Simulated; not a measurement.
# Eu (Im-3m): thermal expansion from first principles

Aim: the lattice, expansion, heat capacity and bulk modulus of Eu as it warms.

Program: an electronic-structure code. Level of theory: DFT PBE, scalar-relativistic, plane waves, PAW. Results are calculated unless marked as measured.

The database entry behind the starting cell differs from later determinations by our own check (about 0.5 % long), so it need not match the best structure at ambient conditions.

## Step 1: The structure

Symmetry: Im-3m, No. 229, cubic system. The conventional cell has a = 4.606 Å, b = 4.606 Å, c = 4.606 Å, α = 90.00°, β = 90.00°, γ = 90.00°. Eu has 8 Eu at 3.99 Å nearest.

Structure file:

```cif
data_structure
_symmetry_space_group_name_H-M 'P 1'
_symmetry_Int_Tables_number 1
_cell_length_a 3.9889
_cell_length_b 3.9889
_cell_length_c 3.9889
_cell_angle_alpha 109.471
_cell_angle_beta 109.471
_cell_angle_gamma 109.471
_cell_volume 48.86
loop_
_atom_site_label
_atom_site_type_symbol
_atom_site_fract_x
_atom_site_fract_y
_atom_site_fract_z
_atom_site_occupancy
Eu1 Eu 0.00000 0.00000 0.00000 1
```

## Step 2: Probe on a coarse mesh

A cheap single point shows whether the cell is a metal or an insulator and how far it is from rest; that sets the k-mesh and the occupations of what follows.

File input.yaml:

```yaml
crystal:
  lattice:
    - [-2.303, 2.303, 2.303]
    - [2.303, -2.303, 2.303]
    - [2.303, 2.303, -2.303]
  atoms:
    - { symbol: Eu, position: [0.0, 0.0, 0.0], spin: 7.0 }
kpoints:
  mp_grid: { grid: [6, 6, 6] }
hamiltonian:
  xc: pbe
scf:
  occupations: { method: gaussian, width: 0.1 }
  lower_state_search: "off"
output:
  forces: true
  stress: true
  eigenvalues: true
  populations: true
magnetization:
  spin_polarized: true
```

Launch:

```bash
$ dft run input.yaml --threads 4 --pin off --max-ram 8192MiB --backend cpu --events-out ev --progress --plain --runs-dir out
```

Numbers of over 12 decimals in the logs are rounded to 6 here.

Output:

```text
Eu: projections on atomic orbitals take those of the free atom [Kr 4d10] 4f7 5s2 5p6 5d0 6s2, of charge +0.00 (hamiltonian.pseudopotentials.projection_atoms); the dataset's partial waves leave at most 1.0e-3 of an orbital's norm unspanned inside its sphere
Engine: dft, aarch64-unknown-linux-gnu
Pseudopotentials: kind: paw
Pseudopotential: Eu, paw, valence charge 17, recommended cutoff 420 eV (normal), Eu.paw
Functional definition: PBE
  parameter kappa = 0.804
  parameter beta = 0.066725
  exchange = pbe_x(kappa = kappa, mu = beta*pi^2/3)
  correlation = pbe_c(beta = beta)
Crystal: 1 atoms, lattice volume = 48.859 Å³
Basis set: ecut = 420 eV, 959 PW (Γ), exchange–correlation on 54×54×54 points (8 copies of the dense FFT grid, shifted against one another)
Bands: 16, of which v1, the nominal top of the filled ones, is band 9 counted from 1 (8 counted from 0)
Symmetry: 48 space group operations
Space group: Im-3m (ITA 229), of the structure as read, at distance tolerance 3.7e-5 Å
Magnetic group: BNS 229.140 (UNI 1642), of the structure as read, at distance tolerance 3.7e-5 Å
k-points: 16 of 216
Non-local potential: Eu, projectors of the file, l = 0: 3, l = 1: 2, l = 2: 2, l = 3: 3
PAW form: soft (Blöchl's): semilocal exchange-correlation on the pseudo side does not see the compensation charge
PAW one-centre angular grid: Eu, 590 points (default); XC on 64 Gauss nodes
Initial density: superposition of atomic densities (chi_scale 0.1, normalization cell)
Starting moments: Σ|m| = 7 μB on 1 of 1 site
Initial wavefunctions: pseudopotential atomic-orbital guess
Functional: x = pbe(κ = 0.804, μ = 0.219515), c = pbe(β = 0.066725)
SCF iter   1: F=—  HF=-8764.617344 eV  |F-HF|=—  |Δ(HF+E_count)|=         —  Δρ=2.96e-1 (↑2.96e-1 ↓2.20e-1)  dr2=2.72e0  dr2_m=2.98e1  M=7.933 μB ∫|m|=7.933 μB  β_m=1.00  ethr=3.10e-3  ⟨swp⟩=5.0  Hψ=2242  notcnv=0
preconditioner: auto → Kerker (q_TF=auto, 2.288 Å⁻¹)  [metal: Δε(μ)=0.013 eV  Ē_g=3.785 eV  σ=0.100 eV  W_gap=0.07  n_scr=12 (ndim 8)  ℏωp=15.9 eV  f_vac=0.000  D(μ)=3.46/eV (n_scr^D=42)]
spin=Collinear: Kerker preconditioning applied to the charge; magnetization (m = ρ↑ − ρ↓) channel mixes plain (no charge-response kernel on spin).
SCF iter   2: F=—  HF=-8757.784262 eV  |F-HF|=—  |Δ(HF+E_count)|=    6.83e0  Δρ=4.98e-2 (↑4.98e-2 ↓2.10e-2)  dr2=4.57e-1  dr2_m=5.31e-1  M=7.667 μB ∫|m|=7.667 μB  β_m=1.00  ethr=3.10e-3  ⟨swp⟩=3.2  Hψ=1543  notcnv=0  defer=32
SCF iter   3: F=—  HF=-8760.791791 eV  |F-HF|=—  |Δ(HF+E_count)|=    3.01e0  Δρ=8.03e-3 (↑8.03e-3 ↓3.89e-3)  dr2=4.43e-2  dr2_m=6.06e-3  M=7.556 μB ∫|m|=7.556 μB  β_m=1.00  ethr=2.69e-3  ⟨swp⟩=3.2  Hψ=1256  notcnv=0  defer=29
SCF iter   4: F=—  HF=-8763.472262 eV  |F-HF|=—  |Δ(HF+E_count)|=    2.68e0  Δρ=4.74e-3 (↑2.58e-3 ↓4.74e-3)  dr2=1.18e-2  dr2_m=4.89e-3  M=7.529 μB ∫|m|=7.529 μB  β_m=0.30  ethr=2.61e-4  ⟨swp⟩=2.6  Hψ=1053  notcnv=0  defer=27
SCF iter   5: F=—  HF=-8765.070890 eV  |F-HF|=—  |Δ(HF+E_count)|=    1.60e0  Δρ=1.18e-2 (↑1.18e-2 ↓5.18e-3)  dr2=2.00e-2  dr2_m=2.98e-2  M=7.503 μB ∫|m|=7.503 μB  β_m=0.30  ethr=6.95e-5  ⟨swp⟩=3.1  Hψ=1101  notcnv=0  defer=26
SCF iter   6: F=—  HF=-8765.825348 eV  |F-HF|=—  |Δ(HF+E_count)|=   7.54e-1  Δρ=9.74e-3 (↑9.74e-3 ↓6.55e-3)  dr2=8.90e-2  dr2_m=6.84e-3  M=7.524 μB ∫|m|=7.524 μB  β_m=1.00  ethr=6.95e-5  ⟨swp⟩=2.6  Hψ=1180  notcnv=0  defer=25
SCF iter   7: F=—  HF=-8766.168770 eV  |F-HF|=—  |Δ(HF+E_count)|=   3.43e-1  Δρ=1.36e-2 (↑1.36e-2 ↓1.61e-3)  dr2=6.26e-2  dr2_m=2.49e-2  M=7.451 μB ∫|m|=7.451 μB  β_m=0.30  ethr=6.95e-5  ⟨swp⟩=2.6  Hψ=1127  notcnv=0  defer=25
SCF iter   8: F=—  HF=-8766.306266 eV  |F-HF|=—  |Δ(HF+E_count)|=   1.37e-1  Δρ=4.06e-3 (↑4.06e-3 ↓1.80e-3)  dr2=1.21e-2  dr2_m=1.08e-3  M=7.498 μB ∫|m|=7.498 μB  β_m=1.00  ethr=6.95e-5  ⟨swp⟩=2.3  Hψ=1041  notcnv=0  defer=25
SCF iter   9: F=—  HF=-8766.375766 eV  |F-HF|=—  |Δ(HF+E_count)|=   6.95e-2  Δρ=4.73e-3 (↑4.73e-3 ↓5.68e-4)  dr2=7.79e-3  dr2_m=3.05e-3  M=7.476 μB ∫|m|=7.476 μB  β_m=0.30  ethr=6.95e-5  ⟨swp⟩=2.9  Hψ=946  notcnv=0  defer=25
SCF iter  10: F=—  HF=-8766.404978 eV  |F-HF|=—  |Δ(HF+E_count)|=   2.92e-2  Δρ=1.48e-3 (↑1.48e-3 ↓3.90e-4)  dr2=6.40e-4  dr2_m=3.66e-4  M=7.485 μB ∫|m|=7.485 μB  β_m=1.00  ethr=4.58e-5  ⟨swp⟩=2.1  Hψ=824  notcnv=0  defer=25
SCF iter  11: F=—  HF=-8766.422047 eV  |F-HF|=—  |Δ(HF+E_count)|=   1.71e-2  Δρ=3.10e-4 (↑2.86e-4 ↓3.10e-4)  dr2=1.33e-6  dr2_m=3.94e-5  M=7.492 μB ∫|m|=7.492 μB  β_m=1.00  ethr=3.77e-6  ⟨swp⟩=2.2  Hψ=742  notcnv=0  defer=25
SCF iter  12: F=—  HF=-8766.428351 eV  |F-HF|=—  |Δ(HF+E_count)|=   6.30e-3  Δρ=1.03e-4 (↑9.12e-5 ↓1.03e-4)  dr2=1.03e-5  dr2_m=1.42e-6  M=7.494 μB ∫|m|=7.494 μB  β_m=1.00  ethr=7.85e-9  ⟨swp⟩=3.0  Hψ=1014  notcnv=0  defer=24
SCF iter  13: F=—  HF=-8766.432125 eV  |F-HF|=—  |Δ(HF+E_count)|=   3.77e-3  Δρ=9.14e-4 (↑9.14e-4 ↓7.50e-5)  dr2=3.03e-4  dr2_m=1.08e-4  M=7.492 μB ∫|m|=7.492 μB  β_m=0.30  ethr=7.85e-9  ⟨swp⟩=3.0  Hψ=1193  notcnv=0  defer=24
Mixer restart at iter 13: flushing history
spin-set hold released at iteration 13 (site moments contracting): the magnetisation degrees of freedom join the quasi-Newton model from the next iteration; the mixer history was flushed
SCF iter  14: F=—  HF=-8766.433912 eV  |F-HF|=—  |Δ(HF+E_count)|=   1.79e-3  Δρ=5.23e-4 (↑5.23e-4 ↓1.28e-4)  dr2=1.59e-4  dr2_m=2.08e-5  M=7.495 μB ∫|m|=7.495 μB  β_m=0.65  ethr=7.85e-9  ⟨swp⟩=3.0  Hψ=1041  notcnv=0  defer=24
SCF iter  15: F=—  HF=-8766.435524 eV  |F-HF|=—  |Δ(HF+E_count)|=   1.61e-3  Δρ=8.78e-4 (↑8.78e-4 ↓1.42e-4)  dr2=2.25e-4  dr2_m=1.15e-4  M=7.492 μB ∫|m|=7.492 μB  β_m=0.67  ethr=7.85e-9  ⟨swp⟩=3.0  Hψ=1197  notcnv=0  defer=25
SCF iter  16: F=—  HF=-8766.435768 eV  |F-HF|=—  |Δ(HF+E_count)|=   2.44e-4  Δρ=2.53e-4 (↑2.53e-4 ↓6.29e-5)  dr2=1.47e-5  dr2_m=1.11e-5  M=7.493 μB ∫|m|=7.493 μB  β_m=0.84  ethr=7.85e-9  ⟨swp⟩=3.6  Hψ=1018  notcnv=0  defer=25
SCF iter  17: F=—  HF=-8766.435770 eV  |F-HF|=—  |Δ(HF+E_count)|=   1.61e-6  Δρ=1.68e-5 (↑1.68e-5 ↓3.37e-6)  dr2=1.81e-7  dr2_m=2.07e-8  M=7.493 μB ∫|m|=7.493 μB  β_m=0.79  ethr=7.85e-9  ⟨swp⟩=2.0  Hψ=693  notcnv=0  defer=25
SCF iter  18: F=-8766.435770 eV  HF=-8766.435770 eV  |F-HF|=2.89e-10  |Δ(HF+E_count)|=   2.25e-8  Δρ=3.28e-6 (↑3.28e-6 ↓7.42e-7)  dr2=3.16e-9  dr2_m=1.44e-9  M=7.493 μB ∫|m|=7.493 μB  ethr=5.88e-10  ⟨swp⟩=7.5  Hψ=2309  notcnv=0
SCF 1 converged in 18 iterations: F = -8766.435770 eV  dr2 = 3.16e-9
  greatest PAW one-centre occupation: 1.001 electrons in one spin orbital (limit 2), on the Eu atom at site 0 (counted from 0), in its partial waves of l = 0
SCF converged after 18 iterations
Magnetization: 7.4932 μB (12.2466 up, 4.7534 down)
Absolute magnetization: 7.4932 μB (∫|ρ↑−ρ↓|, with the PAW one-centre terms)
Spin contamination: 0.0040 ħ² per cell (⟨S²⟩ above its minimum at these occupations)
Per-site moments (μB) at R_I (Å): [(7.156131, 1.645427)]
Free energy (F): -8766.435770 eV
Harris-Foulkes:  -8766.435770 eV  (|F-HF|=2.89e-10)
Internal energy: -8766.425885 eV  (E = F + TS)
E sigma→0 (E₀):  -8766.430828 eV
Entropy (-TS):   -0.009885 eV (-9.885 meV/atom)
Fermi energy:    7.655308 eV
--- Per-component energies (eV) ---
  E_band       = -72.113014
  E_kinetic    = 347.930972
  E_local      = -2292.434078  (includes V_loc(G=0)·N_el)
  E_nonlocal   = 476.739175
  E_hartree    = 910.242676
  E_xc         = -175.286039
  E_vxc        = -200.271933  (∫ρ·V_xc dr)
  E_paw        = -6389.604147  (= ΣΔE_a)
  E_vpaw       = -224.559411  (= ΣTr[D̂ρ^β])
  E_aug_tail   = -0.000000  (compensation charges beyond the density's cutoff)
  E_ewald      = -1644.014444
  E_smearing   = -0.009885  (= −TS)
  E_closure    = -0.000000  (closes the sum)
  Σ components = -8766.435770   (vs F -8766.435770, Δ=0.00e0)
--- Forces (eV/Å), atoms counted from 1 ---
  atom   1  Eu     0.00000000    -0.00000000     0.00000000
  max |Σ_I F_I| component: 4.77e-31 eV/Å
--- Stress (GPa, compression-positive) ---
       -1.624206       0.000000       0.000000
        0.000000      -1.624206       0.000000
       -0.000000       0.000000      -1.624206
  P = ⅓ Tr σ = -1.6242 GPa (-16.242 kbar)
--- Band table (eV; the first three rows and the last of 32) ---
  k-point 0 ↑: bands = [... 5 lower, 7.0917, 7.0917, 7.0917, 7.2089, 7.2089, 7.2089, 7.2439, 9.3382, ... 3 higher]
  k-point 1 ↑: bands = [... 5 lower, 7.0907, 7.0975, 7.1092, 7.1863, 7.1867, 7.1996, 7.2230, 8.9867, ... 3 higher]
  k-point 2 ↑: bands = [... 5 lower, 7.0946, 7.0947, 7.1349, 7.1596, 7.1606, 7.2004, 7.2216, 8.2484, ... 3 higher]
  k-point 15 ↓: bands = [... 5 lower, 7.6608, 11.4131, 11.4131, 11.4131, 11.6904, 11.9986, 11.9986, 11.9986, ... 3 higher]
--- Löwdin populations: 1 site ---
  site symbol       q [e]    m [muB]
     0     Eu     16.9589     7.4717
  spilling = 0.002415 (of n_electrons = 17.000000)
```

Run time: 1.4 s. Hardware: 4 threads of Arm Neoverse V2, shared host; peak memory 0.29 GiB; 3.3 s of CPU time.

In the SCF lines HF is the Harris–Foulkes energy and dr2 the Hartree energy of the density residual, in eV; the loop may stop once dr2 is under the threshold and the program's other checks hold. Hψ counts applications of the Hamiltonian.

Numbers from this step:

```yaml
magnetization: 7.493 μB
absolute_magnetization: 7.493 μB
site_moments: 7.156 μB
pressure: -1.624 GPa
volume_per_atom: 48.86 Å³
gap_on_the_k_mesh: 0 eV
```

Site moment by atom:

```
atom  site moment (μB)
 Eu1              7.16
```

The start is under -1.6 GPa at this level and looks like a metal on this mesh.

## Step 3: Relaxation

Phonons are second derivatives about a minimum, so cell and atoms are relaxed first, inside the symmetry of the start.

input.yaml, the sections that differ from step 2:

```yaml
crystal:
  lattice:
    - [-2.303, 2.303, 2.303]
    - [2.303, -2.303, 2.303]
    - [2.303, 2.303, -2.303]
  atoms:
    - { symbol: Eu, position: [0.0, 0.0, 0.0], spin: 7.87 }
kpoints:
  mp_grid: { grid: [14, 14, 14] }
scf:
  occupations: { method: gaussian, width: 0.1 }
relax:
  adjacent_minimum: "off"
  f_tol: 0.005
  max_steps: 80
  cell: { stress_tol: 0.05 }
# hamiltonian, output, magnetization: as in step 2
```

Output:

```text
Warning: where an SCF of this run starts from atoms to list the orders of its open shells, Eu (site 0, from 0) starts with 6.32 μB on its 4f shell and 0.68 μB on its 5d shell, in the place of the 7.87 μB that the deck gives it: its open shells can hold no more by Hund's first rule. To start from spheres of the given moment, type scf.initial_density.shell_occupations: []
[...]
Crystal: 1 atoms, lattice volume = 48.859 Å³
Basis set: ecut = 420 eV, 959 PW (Γ), exchange–correlation on 54×54×54 points (8 copies of the dense FFT grid, shifted against one another)
Bands: 17, of which v1, the nominal top of the filled ones, is band 9 counted from 1 (8 counted from 0)
Symmetry: 48 space group operations
[...]
k-points: 104 of 2744
[...]
Starting moments: Σ|m| = 7.87 μB on 1 of 1 site
[...]
iter 1 solved again at ethr=2.31e-3 eV; its pass at ethr=3.10e-3 eV (dr2=3.93e-1 eV) is discarded
[...]
SCF iter  11: F=-8766.436093 eV  HF=-8766.436093 eV  |F-HF|=1.42e-10  |Δ(HF+E_count)|=   1.16e-7  Δρ=2.80e-6 (↑2.80e-6 ↓1.46e-6)  dr2=4.15e-9  dr2_m=1.39e-9  M=7.349 μB ∫|m|=7.349 μB  ethr=6.66e-11  ⟨swp⟩=3.6  Hψ=13580  notcnv=0
SCF 1 converged in 11 iterations: F = -8766.436093 eV  dr2 = 4.15e-9
[...]
relax step   1: F+E_penalty+E_count = -8766.43609314 eV  Δ(F+E_penalty+E_count) = +0.000e0 eV  max|allowed force component| = 0.000e0 eV/Å  Δτ_max = 0.0000 Å  P = -1.559 GPa  Ω = 48.859 Å³  (11 SCF iters, dr2 threshold 1.00e-7 eV, accepted)
Crystal: 1 atoms, lattice volume = 46.887 Å³
Basis set: ecut = 420 eV, 935 PW (Γ), exchange–correlation on 54×54×54 points (8 copies of the dense FFT grid, shifted against one another)
[...]
Starting moments: Σ|m| = 7.87 μB on 1 of 1 site; this step starts from the density that it was given
[...]
SCF iter   9: F=-8766.454014 eV  HF=-8766.454014 eV  |F-HF|=1.92e-8  |Δ(HF+E_count)|=   2.97e-7  Δρ=8.13e-6 (↑8.13e-6 ↓2.75e-6)  dr2=2.33e-8  dr2_m=9.65e-9  M=7.320 μB ∫|m|=7.320 μB  ethr=2.95e-10  ⟨swp⟩=3.3  Hψ=13238  notcnv=0
SCF 2 converged in 9 iterations: F = -8766.454014 eV  dr2 = 2.33e-8
relax step   2: F+E_penalty+E_count = -8766.45401441 eV  Δ(F+E_penalty+E_count) = -1.792e-2 eV  max|allowed force component| = 0.000e0 eV/Å  Δτ_max = 0.0000 Å  P = -1.199 GPa  Ω = 46.887 Å³  energy of the carried Pulay correction = +8.891e-4 eV  (9 SCF iters, dr2 threshold 1.00e-7 eV, accepted)
Crystal: 1 atoms, lattice volume = 41.334 Å³
Basis set: ecut = 420 eV, 791 PW (Γ), exchange–correlation on 54×54×54 points (8 copies of the dense FFT grid, shifted against one another)
[...]
SCF iter  11: F=-8766.474836 eV  HF=-8766.474836 eV  |F-HF|=2.39e-8  |Δ(HF+E_count)|=   1.11e-7  Δρ=8.08e-6 (↑8.08e-6 ↓1.10e-6)  dr2=2.25e-8  dr2_m=6.61e-9  M=7.244 μB ∫|m|=7.244 μB  ethr=1.19e-10  ⟨swp⟩=3.6  Hψ=14648  notcnv=0
SCF 3 converged in 11 iterations: F = -8766.474836 eV  dr2 = 2.25e-8
[...]
relax step   3: F+E_penalty+E_count = -8766.47483624 eV  Δ(F+E_penalty+E_count) = -2.082e-2 eV  max|allowed force component| = 0.000e0 eV/Å  Δτ_max = 0.0000 Å  P = +0.312 GPa  Ω = 41.334 Å³  energy of the carried Pulay correction = +3.767e-3 eV  (11 SCF iters, dr2 threshold 1.00e-7 eV, accepted)
[...]
relax step   4: F+E_penalty+E_count = -8766.47514712 eV  Δ(F+E_penalty+E_count) = -3.109e-4 eV  max|allowed force component| = 0.000e0 eV/Å  Δτ_max = 0.0000 Å  P = -0.025 GPa  Ω = 42.315 Å³  energy of the carried Pulay correction = +3.213e-3 eV  (8 SCF iters, dr2 threshold 1.00e-7 eV, accepted)
[...]
relax step   5: F+E_penalty+E_count = -8766.47241785 eV  Δ(F+E_penalty+E_count) = +2.729e-3 eV  max|allowed force component| = 0.000e0 eV/Å  Δτ_max = 0.0000 Å  P = -0.060 GPa  Ω = 42.315 Å³  stress off target by 5.97e-2 GPa  SCF on the basis re-selected at this cell (its energy is not comparable with the rows above)  (11 SCF iters)
[...]
relax step   6: F+E_penalty+E_count = -8766.47252725 eV  Δ(F+E_penalty+E_count) = -1.094e-4 eV  max|allowed force component| = 0.000e0 eV/Å  Δτ_max = 0.0000 Å  P = -0.007 GPa  Ω = 42.151 Å³  energy of the carried Pulay correction = +7.495e-5 eV  (7 SCF iters, dr2 threshold 8.91e-9 eV, accepted)
[...]
SCF iter   8: F=-8766.472453 eV  HF=-8766.472453 eV  |F-HF|=1.82e-12  |Δ(HF+E_count)|=  1.09e-11  Δρ=5.36e-8 (↑5.36e-8 ↓7.41e-9)  dr2=1.02e-12  dr2_m=2.99e-13  M=7.254 μB ∫|m|=7.254 μB  ethr=1.00e-12  ⟨swp⟩=5.1  Hψ=14618  notcnv=0
SCF 7 converged in 8 iterations: F = -8766.472453 eV  dr2 = 1.02e-12
relax step   7: F+E_penalty+E_count = -8766.47245331 eV  Δ(F+E_penalty+E_count) = +7.394e-5 eV  max|allowed force component| = 0.000e0 eV/Å  Δτ_max = 0.0000 Å  P = -0.008 GPa  Ω = 42.151 Å³  stress off target by 7.58e-3 GPa  SCF on the basis re-selected at this cell (its energy is not comparable with the rows above)  (8 SCF iters)
[...]
SCF converged after 8 iterations
Magnetization: 7.2539 μB (12.1270 up, 4.8730 down)
Absolute magnetization: 7.2539 μB (∫|ρ↑−ρ↓|, with the PAW one-centre terms)
[...]
Per-site moments (μB) at R_I (Å): [(7.009970, 1.566392)]
Free energy (F): -8766.472453 eV
[...]
Internal energy: -8766.465488 eV  (E = F + TS)
E sigma→0 (E₀):  -8766.468971 eV
Entropy (-TS):   -0.006966 eV (-6.966 meV/atom)
Fermi energy:    9.130498 eV
[...]
--- Stress (GPa, compression-positive) ---
       -0.007577       0.000000       0.000000
       -0.000000      -0.007577       0.000000
       -0.000000      -0.000000      -0.007577
  P = ⅓ Tr σ = -0.0076 GPa (-0.076 kbar)
--- Band table (eV; the first three rows and the last of 208) ---
  k-point 0 ↑: bands = [... 5 lower, 8.5725, 8.5725, 8.5725, 8.7311, 8.7311, 8.7311, 8.7715, 10.9615, ... 4 higher]
  k-point 1 ↑: bands = [... 5 lower, 8.5714, 8.5743, 8.5763, 8.7244, 8.7275, 8.7280, 8.7610, 10.8763, ... 4 higher]
  k-point 2 ↑: bands = [... 5 lower, 8.5688, 8.5786, 8.5882, 8.7073, 8.7078, 8.7210, 8.7479, 10.6523, ... 4 higher]
  k-point 103 ↓: bands = [... 5 lower, 8.7857, 12.9772, 12.9772, 12.9772, 13.1463, 13.5125, 13.5125, 13.5125, ... 4 higher]
--- Relaxed structure (5 steps of the walk, 5 accepted, 2 SCFs on fresh bases) ---
  F+E_penalty+E_count = -8766.47245331 eV   max|allowed force component| = 0.000e0 eV/Å   (the final SCF, on the basis selected at the relaxed cell)
  cell:  # Å, volume = 42.1510 Å³
    - [-2.192380, 2.192380, 2.192380]
    - [2.192380, -2.192380, 2.192380]
    - [2.192380, 2.192380, -2.192380]
  atoms:
    - { symbol: Eu, position: [0.0, 0.0, 0.0] }
--- Löwdin populations: 1 site ---
  site symbol       q [e]    m [muB]
     0     Eu     16.9770     7.2451
  spilling = 0.001352 (of n_electrons = 17.000000)
```

Wall time 17 s (4 threads); peak memory 0.45 GiB; 61 s of CPU time.

The steps of the relaxation:

```
step  energy less that of the first step (eV)  largest force component (eV/Å)  pressure (GPa)  volume (Å³)
   1                                   0.0000                          0.0000           -1.56        48.86
   2                                  -0.0179                          0.0000           -1.20        46.89
   3                                  -0.0387                          0.0000            0.31        41.33
   4                                  -0.0391                          0.0000           -0.02        42.31
  5*                                  -0.0363                          0.0000           -0.06        42.31
   6                                  -0.0364                          0.0000           -0.01        42.15
  7*                                  -0.0364                          0.0000           -0.01        42.15
```

Relaxation steps marked * repeat the geometry before them on a plane-wave basis chosen anew for their cell, so energy and pressure can jump there.

```
conventional cell, symmetrised  before  after   change
                         a (Å)   4.606  4.385   -4.8 %
                         b (Å)   4.606  4.385   -4.8 %
                         c (Å)   4.606  4.385   -4.8 %
              volume (Å³/atom)   48.86  42.15  -13.7 %
```

Final coordinates:

```cif
data_structure
_symmetry_space_group_name_H-M 'P 1'
_symmetry_Int_Tables_number 1
_cell_length_a 3.7973
_cell_length_b 3.7973
_cell_length_c 3.7973
_cell_angle_alpha 109.471
_cell_angle_beta 109.471
_cell_angle_gamma 109.471
_cell_volume 42.15
loop_
_atom_site_label
_atom_site_type_symbol
_atom_site_fract_x
_atom_site_fract_y
_atom_site_fract_z
_atom_site_occupancy
Eu1 Eu 0.00000 0.00000 0.00000 1
```

Numbers from this step:

```yaml
magnetization: 7.254 μB
absolute_magnetization: 7.254 μB
site_moments: 7.010 μB
pressure: -0.007577 GPa
volume_per_atom: 42.15 Å³
```

Site moment by atom:

```
atom  site moment (μB)
 Eu1              7.01
```

The relaxation ends with a pressure of -0.01 GPa.

## Step 4: A second relaxation

The relaxation is run once more from where the first one ended, as the script does after a large change of volume or of the gap, with mesh and occupations reviewed.

input.yaml, the sections that differ from step 3:

```yaml
crystal:
  lattice:
    - [-2.1923803841, 2.1923803841, 2.1923803841]
    - [2.1923803841, -2.1923803841, 2.1923803841]
    - [2.1923803841, 2.1923803841, -2.1923803841]
  atoms:
    - { symbol: Eu, position: [0.0, 0.0, 0.0], spin: 7.71 }
# kpoints, hamiltonian, scf, output, magnetization, relax: as in step 3
```

Output:

```text
[...]
Crystal: 1 atoms, lattice volume = 42.151 Å³
Basis set: ecut = 420 eV, 791 PW (Γ), exchange–correlation on 54×54×54 points (8 copies of the dense FFT grid, shifted against one another)
Bands: 17, of which v1, the nominal top of the filled ones, is band 9 counted from 1 (8 counted from 0)
Symmetry: 48 space group operations
[...]
cell:  # Å, volume = 42.1510 Å³
    - [-2.1923803841, 2.1923803841, 2.1923803841]
    - [2.1923803841, -2.1923803841, 2.1923803841]
    - [2.1923803841, 2.1923803841, -2.1923803841]
  atoms:
    - { symbol: Eu, position: [0.0, 0.0, 0.0] }
--- Löwdin populations: 1 site ---
  site symbol       q [e]    m [muB]
     0     Eu     16.9770     7.2451
  spilling = 0.001352 (of n_electrons = 17.000000)
[key lines of the parts left out:]
SCF converged after 6 iterations
Magnetization: 7.2539 μB (12.1270 up, 4.8730 down)
Free energy (F): -8766.472453 eV
Fermi energy:    9.130497 eV
P = ⅓ Tr σ = -0.0076 GPa (-0.076 kbar)
```

Wall time 5.5 s (4 threads); peak memory 0.43 GiB.

Little changed from the start: no atom moved by 0.005 Å and no cell edge by 0.1 %.

This step gave:

```yaml
pressure: -0.007573 GPa
```

[end of part 1 of 3]

[Logs are printed without paths, hosts, clocks, repeated set-up lines and the standing remarks that a program may print on its own settings, such as how far it seeks lower states.]

[Hosts, paths, dates, database ids (printed as entryN), source tags and the programs' standing remarks are cut or masked in the printed files.]

[A step with changed settings may run another functional than the one named; its input shows which.]

[Pressures of single members of a volume series are the stress at the run's cutoff; with an incomplete basis they can lie off −dE/dV of the same runs, and they are not shown converged.]
